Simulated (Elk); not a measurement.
## Tl2S (Carlinite): optical spectrum from first principles

Aim: the dielectric function of Tl2S (Carlinite), and the optical constants that follow from it. The cell comes from an older database entry, whose edges can differ from later determinations, mostly by under a per cent.

Calculated with Elk 11.2.3 (patched build); DFT, PBE, all-electron APW+lo, Dirac cores, scalar-relativistic bands, independent-particle optical response without local fields.

## 1. Starting point

The structure is trigonal, space group P-3m1 (No. 164). The conventional cell has a = 4.050 Å, b = 4.050 Å, c = 6.063 Å, α = 90.00°, β = 90.00°, γ = 120.00°. Tl has 3 S at 2.87 Å nearest. S has 6 Tl at 2.87 Å nearest. Farther neighbours and most contacts between anions are not listed.

## 2. Ground state

First the ground state: is it a metal or has it a gap?

This step: DFT, PBE, all-electron APW+lo, Dirac cores, scalar-relativistic bands, ground state (Elk 11.2.3 (patched build)).

The input, elk.in:

```
tasks
  0
  120

xctype
  20

nempty
  8

lorbcnd
  .true.

rgkmax
  7.0

swidth
  0.0018375

maxscl
  100

epsengy
  1e-05

sppath
  './'

avec
  7.653390804705 0.000000000000 0.000000000000
  -3.826695402352 6.628030861965 0.000000000000
  0.000000000000 0.000000000000 11.458039402251

atoms
  2
  'Tl.in'
  2
  0.666666666667 0.333333333333 0.274200000000   0.000 0.000 0.000
  0.333333333333 0.666666666667 0.725800000000   0.000 0.000 0.000
  'S.in'
  1
  0.000000000000 0.000000000000 0.000000000000   0.000 0.000 0.000

ngridk
  6 6 4

vkloff
  0.5000 0.5000 0.5000
```

Run with:

```bash
OMP_NUM_THREADS=2 elk
```

Numbers of over 12 decimals in the logs are rounded to 6 here.

The log of the run:

```text
┌─────────────────────────┐
│ Elk code version 11.2.3 │
└─────────────────────────┘

All units are atomic (Hartree, Bohr, etc.)

┌─────────────────────────────────────────────────┐
│ Ground-state run starting from atomic densities │
└─────────────────────────────────────────────────┘

Lattice vectors :
   7.653390805       0.000000000       0.000000000
  -3.826695402       6.628030862       0.000000000
   0.000000000       0.000000000       11.45803940

Reciprocal lattice vectors :
  0.8209675251      0.4739858216      -0.000000000
   0.000000000      0.9479716432       0.000000000
   0.000000000      -0.000000000      0.5483647845

Unit cell volume      :    581.2309387
Brillouin zone volume :   0.4267670506

Muffin-tin inner radius fraction :   0.1000000000E-01

Nuclei treated as point charges

Species : 1 (Tl)
 parameters loaded from : Tl.in
 name : thallium
 nuclear charge    :   -81.00000000
 electronic charge :    81.00000000
 atomic mass :    372567.9643
 muffin-tin radius :    2.800000000
 number of radial points in muffin-tin :   1393
 inner part over the whole radius :   0.9893942913E-02
 number on inner part of muffin-tin    :   1000
 approximate nuclear radius :   0.1043008296E-03
 number of mesh points to nuclear radius :    525
 atomic positions (lattice), magnetic fields (Cartesian) :
  1 :  -0.33333333  0.33333333  0.27420000    0.00000000  0.00000000  0.00000000
  2 :   0.33333333 -0.33333333 -0.27420000    0.00000000  0.00000000  0.00000000

Species : 2 (S)
 parameters loaded from : S.in
 name : sulphur
 nuclear charge    :   -16.00000000
 electronic charge :    16.00000000
 atomic mass :    58450.91931
 muffin-tin radius :    2.200000000
 number of radial points in muffin-tin :    793
 inner part over the whole radius :   0.9890556315E-02
 number on inner part of muffin-tin    :    554
 approximate nuclear radius :   0.6195814986E-04
 number of mesh points to nuclear radius :    251
 atomic positions (lattice), magnetic fields (Cartesian) :
  1 :   0.00000000  0.00000000  0.00000000    0.00000000  0.00000000  0.00000000

Total number of atoms per unit cell :    3
Total muffin-tin volume :    228.5068833
 ratio of muffin-tin to unit cell volume :   0.3931430143

Spin treatment :
 spin-unpolarised

Number of Bravais lattice symmetries :   24
Number of crystal symmetries         :   12
Crystal has inversion symmetry
Real symmetric eigensolver will be used

k-point grid :      6     6     4
k-point offset :   0.5000000000      0.5000000000      0.5000000000
k-point set is reduced with full crystal symmetry group
Total number of k-points :       42

Muffin-tin radius times maximum |G+k| :    7.000000000
 using average radius
Maximum |G+k| for APW functions       :    2.692307692
Maximum (1/2)|G+k|²                   :    3.624260355
Maximum |G| for potential and density :    12.00000000
Constant for pseudocharge density :    8
 order of it for each species :   15  15
 order of it for pair densities of each species (exact exchange by exxq0 0: 15) :   11   5
Radial integration step length :    1

G-vector grid sizes :     30    30    45
Number of G-vectors :    17065

Maximum angular momentum used for
 APW functions            :    8
 outer part of muffin-tin :    6
 inner part of muffin-tin :    2

Total nuclear charge    :   -178.0000000
Total core charge       :    134.0000000
Total valence charge    :    44.00000000
Total excess charge     :    0.000000000
Total electronic charge :    178.0000000

Effective Wigner radius, rₛ :   0.9203366224

Number of empty states         :     24
Total number of valence states :     47
Total number of core states    :    134

Conduction state local-orbitals added automatically
Third-order local-orbitals added for an l without core states : F
Total number of local-orbitals :    186

Exchange-correlation functional :     20     0     0
 Perdew-Burke-Ernzerhof, Phys. Rev. Lett. 77, 3865 (1996)
 gradient requirement :    1
 generalised gradient approximation (GGA)

Smearing type :    3
 Fermi-Dirac
Smearing width :   0.1837500000E-02
Effective electronic temperature (K) :    580.2366081

Mixing type :    3
 Broyden mixing, J. Phys. A: Math. Gen. 17, L317 (1984)

Kohn-Sham potential initialised from atomic data

┌──────────────────────────────┐
│ Self-consistent loop started │
└──────────────────────────────┘

┌─────────────────┐
│ Loop number : 1 │
└─────────────────┘

Energies :
 Fermi                       :     0.38284757687690E-01
 sum of occupied eigenvalues :     -25298.647519871
 electron kinetic            :      47428.173339276
 core electron kinetic       :      46956.744013180
 Coulomb                     :     -87615.621108888
 Coulomb potential           :     -71690.237276541
 nuclear-nuclear             :     -3045.1668538030
 electron-nuclear            :     -97498.763505291
 Hartree                     :      12928.309250206
 Madelung                    :     -51770.502470617
 xc potential                :     -1036.5835826055
 exchange                    :     -778.97655092666
 correlation                 :     -10.573718956470
 electron entropic           :    -0.59925183780060E-05
 total energy                :     -40976.998045487

Density of states at Fermi energy :   0.2674870132
 (states/Hartree/unit cell)

Estimated indirect band gap :   0.1963724396E-01
 from k-point 6 to k-point 3
Estimated direct band gap   :   0.5268360952E-01
 at k-point 36

Charges :
 core                        :    134.0000000
 valence                     :    44.00000000
 interstitial                :    4.354080538
 muffin-tins (core leakage)
  species : 1 (Tl)
   atom 1                    :    79.38752582     (  0.3799108998E-04)
   atom 2                    :    79.38752582     (  0.3799108998E-04)
  species : 2 (S)
   atom 1                    :    14.87086782     (  0.6812098919E-04)
 total in muffin-tins        :    173.6459195
 total calculated charge     :    177.9986041
 total charge                :    178.0000000
 error                       :   0.1395904483E-02

┌─────────────────┐
│ Loop number : 2 │
└─────────────────┘

Energies :
 Fermi                       :     0.39501019633033E-01
 sum of occupied eigenvalues :     -25298.609606932
 electron kinetic            :      47427.655038724
 core electron kinetic       :      46956.304293030
 Coulomb                     :     -87615.714317904
 Coulomb potential           :     -71690.057592262
 nuclear-nuclear             :     -3045.1668538030
 electron-nuclear            :     -97499.122151930
 Hartree                     :      12928.574687829
 Madelung                    :     -51770.685521773
 xc potential                :     -1036.2070533943
 exchange                    :     -778.97805704750
 correlation                 :     -10.573856896234
 electron entropic           :    -0.69844532755053E-05
 total energy                :     -40977.611200107

Density of states at Fermi energy :   0.3203866792
 (states/Hartree/unit cell)

Estimated indirect band gap :   0.1896995622E-01
 from k-point 6 to k-point 3
Estimated direct band gap   :   0.5258857064E-01
 at k-point 36

Charges :
 core                        :    134.0000000
 valence                     :    44.00000000
 interstitial                :    4.358124323
 muffin-tins (core leakage)
  species : 1 (Tl)
   atom 1                    :    79.39082147     (  0.3795882015E-04)
   atom 2                    :    79.39082147     (  0.3795882015E-04)
  species : 2 (S)
   atom 1                    :    14.86023274     (  0.6820702733E-04)
 total in muffin-tins        :    173.6418757
 total calculated charge     :    177.9986087
 total charge                :    178.0000000
 error                       :   0.1391260107E-02

RMS change in Kohn-Sham potential (target) :   0.3302557119     (  0.1000000000E-05)
Absolute change in total energy (target)   :   0.6131546202     (  0.1000000000E-04)

[... 15 loops left out ...]

┌──────────────────┐
│ Loop number : 18 │
└──────────────────┘

Energies :
 Fermi                       :     0.161295
 sum of occupied eigenvalues :     -25283.832915831
 electron kinetic            :      47431.354758445
 core electron kinetic       :      46956.954568224
 Coulomb                     :     -87618.102964195
 Coulomb potential           :     -71682.135824209
 nuclear-nuclear             :     -3045.1668538030
 electron-nuclear            :     -97511.356256797
 Hartree                     :      12938.420146405
 Madelung                    :     -51777.035052090
 xc potential                :     -1033.0518500673
 exchange                    :     -779.03548013262
 correlation                 :     -10.579040809270
 electron entropic           :    -0.19150487028071E-03
 total energy                :     -40976.362918196

Density of states at Fermi energy :    19.16045407
 (states/Hartree/unit cell)

Estimated indirect band gap :   0.1281339889E-03
 from k-point 21 to k-point 3
Estimated direct band gap   :   0.4634181603E-01
 at k-point 36

Charges :
 core                        :    134.0000000
 valence                     :    44.00000000
 interstitial                :    4.448289071
 muffin-tins (core leakage)
  species : 1 (Tl)
   atom 1                    :    79.53957453     (  0.3669276509E-04)
   atom 2                    :    79.53957453     (  0.3669276509E-04)
  species : 2 (S)
   atom 1                    :    14.47256188     (  0.6964123980E-04)
 total in muffin-tins        :    173.5517109
 total calculated charge     :    177.9988109
 total charge                :    178.0000000
 error                       :   0.1189055996E-02

RMS change in Kohn-Sham potential (target) :   0.8111196996E-08 (  0.1000000000E-05)
Absolute change in total energy (target)   :   0.2153807145E-05 (  0.1000000000E-04)

Convergence targets achieved

┌──────────────────┐
│ Loop number : 19 │
└──────────────────┘

Energies :
 Fermi                       :     0.161295
 sum of occupied eigenvalues :     -25283.832915835
 electron kinetic            :      47431.354758237
 core electron kinetic       :      46956.954568111
 Coulomb                     :     -87618.102964318
 Coulomb potential           :     -71682.135824290
 nuclear-nuclear             :     -3045.1668538030
 electron-nuclear            :     -97511.356256909
 Hartree                     :      12938.420146393
 Madelung                    :     -51777.035052173
 xc potential                :     -1033.0518497818
 exchange                    :     -779.03548013197
 correlation                 :     -10.579040809776
 electron entropic           :    -0.19150488002608E-03
 total energy                :     -40976.362918528

Density of states at Fermi energy :    19.16045492
 (states/Hartree/unit cell)

Estimated indirect band gap :   0.1281311773E-03
 from k-point 21 to k-point 3
Estimated direct band gap   :   0.4634181497E-01
 at k-point 36

Charges :
 core                        :    134.0000000
 valence                     :    44.00000000
 interstitial                :    4.448289079
 muffin-tins (core leakage)
  species : 1 (Tl)
   atom 1                    :    79.53957452     (  0.3669276671E-04)
   atom 2                    :    79.53957452     (  0.3669276671E-04)
  species : 2 (S)
   atom 1                    :    14.47256188     (  0.6964123828E-04)
 total in muffin-tins        :    173.5517109
 total calculated charge     :    177.9988109
 total charge                :    178.0000000
 error                       :   0.1189056013E-02

┌──────────────────────────────┐
│ Self-consistent loop stopped │
└──────────────────────────────┘

Wrote STATE.OUT
```

The job ended after 35 s (2 threads of Arm Neoverse V2, shared host; peak memory 0.11 GiB).

Numbers from this step:

* total energy: -40976 Ha
* Fermi energy: 4.389 eV
* DOS at the Fermi level: 0.7041 states/eV/cell

There are states at the Fermi level within the smearing, so the occupations stay smeared and the carriers get a Drude term.

(Part 1 of 2 ends here.)

[Machine, clock and banner lines and Python warnings are left out of the logs.]

[Logs are printed without paths, hosts, clocks, repeated set-up lines and the standing remarks that a program may print on its own settings, such as how far it seeks lower states.]

[Hosts, paths, dates, database ids (printed as entryN), source tags and the programs' standing remarks are cut or masked in the printed files.]
